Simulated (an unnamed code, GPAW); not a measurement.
**BiAs (model structure) sheet: optical absorption**

A sheet has no bulk dielectric constant, so the results for BiAs (model structure) are given per area. The structure is a model built here, which may or may not match a known phase. The cell is first relaxed with the unnamed code.

Method: DFT, PBE, plane-wave PAW (GPAW data sets), scalar-relativistic, RPA, optical limit, in GPAW 26.7.0.

This is a report of a sequence of runs, with most program output left out.

### Step 1. The starting structure

The cell holds 2 atoms: 1 Bi and 1 As. Its edges and angles: a = 4.193 Å, b = 4.193 Å, c = 26.672 Å, α = 90.0°, β = 90.0°, γ = 60.0°. All Sb replaced by Bi in a single layer of SbAs. Vacuum lies along c. The height across the vacuum is the one that the program set for its solve, not the one typed.

### Step 2. Relaxation

Spectra hang on bond lengths, so the cell is first brought to its minimum.

This step: DFT, PBE, plane-wave PAW, default files, scalar-relativistic, relaxation (unnamed code).

input.yaml

```yaml
crystal:
  lattice:
    - [4.1930637839, 0.0, 0.0]
    - [2.096531892, 3.6312997566, 0.0]
    - [0.0, 0.0, 17.39222307]
  atoms:
    - { symbol: Bi, position: [0.6666666667, 0.6666666667, 0.54128088] }
    - { symbol: As, position: [0.0, 0.0, 0.45871912] }
  periodic: [true, true, false]
kpoints:
  mp_grid: { grid: [6, 6, 1] }
scf:
  occupations: { method: fermi_dirac, width: 0.05 }
hamiltonian:
  xc: pbe
output:
  forces: true
  stress: true
relax:
  f_tol: 0.02
  max_steps: 50
  cell: {}
```

Run with:

```console
> dft run input.yaml --threads 1 --pin off --max-ram 4096MiB --backend cpu --events-out ev --progress --plain --runs-dir out
```

It took 33 s on 1 thread of Arm Neoverse V1, shared host; peak memory 0.48 GiB.

With the open boundary the program solves in a cell lengthened to 26.7 Å along the normal; volumes below are of that cell.

Relaxation path:

| step | energy less that of the first step (eV) | largest force component (eV/Å) | volume (Å³) |
| --- | --- | --- | --- |
| 1 | 0.0000 | 0.3712 | 406.11 |
| 2 | 0.0167 | 1.2068 | 382.40 |
| 3 | -0.0473 | 0.0778 | 394.49 |
| 4 | -0.0703 | 0.1296 | 384.17 |
| 5 | -0.0834 | 0.0452 | 369.21 |
| 6 | -0.0836 | 0.0017 | 370.43 |
| 7* | -0.0827 | 0.0019 | 370.43 |

Relaxation steps marked * repeat the geometry before them on a plane-wave basis chosen anew for their cell, so energy and pressure can jump there. Relaxation step 2 was tried and not accepted.

Forces are held to the 6 operations that the run works with; a distortion that breaks them can't arise in this run.

```
cell as run  before  after  change
      a (Å)   4.193  4.005  -4.5 %
      b (Å)   4.193  4.005  -4.5 %
```

The atoms that moved most (Å, along periodic axes as changes of fractional coordinates times the final cell, across vacuum about the mean position):

| atom | dx | dy | dz | length |
| --- | --- | --- | --- | --- |
| Bi1 | 0.000 | 0.000 | 0.055 | 0.055 |
| As2 | 0.000 | 0.000 | -0.055 | 0.055 |

The relaxed structure:

```cif
data_structure
_symmetry_space_group_name_H-M 'P 1'
_symmetry_Int_Tables_number 1
_cell_length_a 4.0046
_cell_length_b 4.0046
_cell_length_c 26.6719
_cell_angle_alpha 90.000
_cell_angle_beta 90.000
_cell_angle_gamma 60.000
_cell_volume 370.43
loop_
_atom_site_label
_atom_site_type_symbol
_atom_site_fract_x
_atom_site_fract_y
_atom_site_fract_z
_atom_site_occupancy
Bi1 Bi 0.66667 0.66667 0.35502 1
As2 As 0.00000 0.00000 0.29706 1
```

The relaxation ends with a largest force component of 0.0019 eV/Å.

### Step 3. Ground state

The self-consistent density comes first; it also tells whether there is a gap, which decides the occupations and the need for a Drude term.

This step: DFT, PBE, plane-wave PAW (GPAW data sets), scalar-relativistic, ground state (GPAW 26.7.0).

The cell differs from the one that the last finished run ended in (c 26.672 → 17.392 Å).

gs.py

```python
from ase import Atoms
from ase.dft.bandgap import bandgap
from gpaw import GPAW, PW, FermiDirac

atoms = Atoms(['Bi', 'As'],
              cell=[[4.004642134691, -0.000000000029, 0.000000000000],
                    [2.002321067370, 3.468121821693, 0.000000000000],
                    [0.000000000000, 0.000000000000, 17.392223070000]],
              scaled_positions=[[0.666666666667, 0.666666666667, 0.544438812700],
                                [0.000000000000, 0.000000000000, 0.455561187300]],
              pbc=[True, True, False])
atoms.calc = GPAW(mode=PW(450), xc='PBE', kpts={'size': (7, 7, 1), 'gamma': True},
                  occupations=FermiDirac(0.05), maxiter=150, txt='gs.txt')
print('energy (eV)', atoms.get_potential_energy())
print('Fermi level (eV)', atoms.calc.get_fermi_level())
print('valence electrons', atoms.calc.get_number_of_electrons())
print('gap (eV)', bandgap(atoms.calc, output=None)[0])
print('direct gap (eV)', bandgap(atoms.calc, direct=True, output=None)[0])
atoms.calc.write('gs.gpw')
```

Run with:

```console
> OMP_NUM_THREADS=1 python gs.py
```

Numbers from this step:

| Property | Result |
| --- | --- |
| energy | -9.142 eV |
| Fermi energy | -1.792 eV |
| gap on the k-mesh | 1.095 eV |
| direct gap on the mesh | 1.095 eV |
| electrons | 20 |

There is a gap, 1.09 eV on this mesh (points off the mesh can give less), so no carriers' term is needed.

### Step 4. Bands for the response

The response needs many more empty bands than the density does.

This step: DFT, PBE, plane-wave PAW (GPAW data sets), scalar-relativistic, bands at fixed density (GPAW 26.7.0).

nscf.py

```python
from ase.dft.bandgap import bandgap
from gpaw import GPAW, FermiDirac

calc = GPAW('gs.gpw').fixed_density(kpts={'size': (18, 18, 1), 'gamma': True}, nbands=51, convergence={'bands': 45},
                                    occupations=FermiDirac(0.001), txt='nscf.txt')
print('gap (eV)', bandgap(calc, output=None)[0])
print('direct gap (eV)', bandgap(calc, direct=True, output=None)[0])
print('top band over the Fermi level (eV)', min(calc.get_eigenvalues(kpt=k)[44] for k in range(len(calc.get_ibz_k_points()))) - calc.get_fermi_level())
calc.write('full.gpw', mode='all')
```

Run with:

```console
> OMP_NUM_THREADS=1 python nscf.py
```

### Step 5. Dielectric function, RPA

Local fields let the induced charge screen the field inside the cell, which as a rule lowers ε, most along directions where the density is uneven.

This step: DFT, PBE, plane-wave PAW (GPAW data sets), scalar-relativistic, RPA, optical limit (GPAW 26.7.0).

df.py

```python
from gpaw.response.df import DielectricFunction

df = DielectricFunction('full.gpw', frequencies={'type': 'nonlinear', 'domega0': 0.03, 'omega2': 8},
                        ecut=50,
                        eta=0.2,
                        nbands=45,
                        truncation='2D',
                        txt='df.txt')
for direction in ['x', 'z']:
    df.get_polarizability(xc='RPA', direction=direction, filename=f'df_{direction}.csv')
```

Run with:

```console
> OMP_NUM_THREADS=1 python df.py
```

Read-outs, printed or worked out from the files:

```
static polarisability along x : 5.632 Å
```

Sum at mesh points, not converged in k; values under the direct gap are tails of Lorentzian lines. The absorbance of the free sheet, E ∥ x by photon energy; read off at these points:

photon energy (eV), absorbance of the free sheet, E ∥ x (%) and a bar:
```
     0.00        0.0 
     0.50        0.1 
     1.00        1.1 ###
     1.50        2.8 #######
     2.00        5.8 ##############
     2.50       10.4 #########################
     2.62       11.0 ###########################
     3.00       10.0 ########################
     3.50       12.3 ##############################
     4.00       10.3 #########################
     4.50       10.8 ##########################
     5.00        9.3 #######################
     5.50        8.1 ####################
     6.00        5.1 ############
     6.50        4.3 ###########
     7.00        3.9 ##########
     7.50        3.9 ##########
     8.00        3.9 #########
     8.50        2.9 #######
     9.00        2.7 #######
     9.50        3.1 ########
    10.00        3.0 #######
    10.50        2.5 ######
    11.00        2.3 ######
    11.50        2.1 #####
    12.00        2.1 #####
    12.50        1.8 ####
    13.00        1.8 ####
    13.50        1.6 ####
    14.00        1.7 ####
    14.50        1.6 ####
    15.00        1.8 #####
    15.50        1.8 ####
    16.00        2.2 #####
    16.13        2.6 ######
    16.50        2.1 #####
```

Sum at mesh points, not converged in k; values under the direct gap are tails of Lorentzian lines. The Im polarisability per area by photon energy; read off at these points:

```
photon energy (eV)  E ∥ x (Å)  E ∥ z (Å)
              0.00          0          0
              0.50      0.295     6.9e-4
              1.00       1.70    0.00160
              1.50       2.96    0.00384
              2.00       4.88     0.0111
              2.50       7.32     0.0185
              2.59       7.43     0.0170
              3.00       5.83     0.0131
              3.50       6.32     0.0233
              4.00       4.51     0.0254
              4.50       4.24     0.0401
              5.00       3.25     0.0775
              5.50       2.51      0.117
              6.00       1.41     0.0859
              6.50       1.09     0.0532
              7.00      0.914     0.0453
              7.50      0.854     0.0573
              8.00      0.788     0.0940
              8.50      0.554      0.165
              9.00      0.489      0.160
              9.50      0.529      0.162
             10.00      0.492      0.167
             10.50      0.377      0.165
             11.00      0.334      0.198
             11.50      0.287      0.230
             12.00      0.285      0.272
             12.50      0.231      0.305
             13.00      0.221      0.350
             13.50      0.194      0.487
             14.00      0.192      0.531
             14.50      0.179      0.516
             15.00      0.197      0.440
             15.50      0.184      0.449
             16.00      0.225      0.563
             16.50      0.208      0.842
```

The absorbance of the free sheet, E ∥ x has its highest peak at 3.47 eV. 

### Step 6. Outcome

- static polarisability along x: 5.63 Å

What this shows: At this level (PBE, RPA) the BiAs sheet has a static in-plane polarisability of 5.63 Å and absorbs 9.1 % of green light at normal incidence. On the mesh the gap is 1.09 eV and the least direct gap 1.09 eV. Excitons and phonon-assisted transitions are missing; PBE gaps are as a rule too small, which pulls the onset down and the polarisability up, while the missing spin-orbit coupling works the other way with such heavy atoms. Spin-orbit coupling is left out although heavy atoms are present. The curves end at 17 eV, about where the summed bands run out. GPAW gives the polarisability directly, with the Coulomb interaction cut off across the sheet. The sum runs over mesh points 0.10 Å⁻¹ apart with no interpolation, so peaks are partly noise of the mesh; over so small a direct gap single mesh points weigh heavily, so ε∞, n and their changes from run to run can be far off.

[Machine, clock and banner lines and Python warnings are left out of the logs.]

[Logs are printed without paths, hosts, clocks, repeated set-up lines and the standing remarks that a program may print on its own settings, such as how far it seeks lower states.]

[Hosts, paths, dates, database ids (printed as entryN), source tags and the programs' standing remarks are cut or masked in the printed files.]
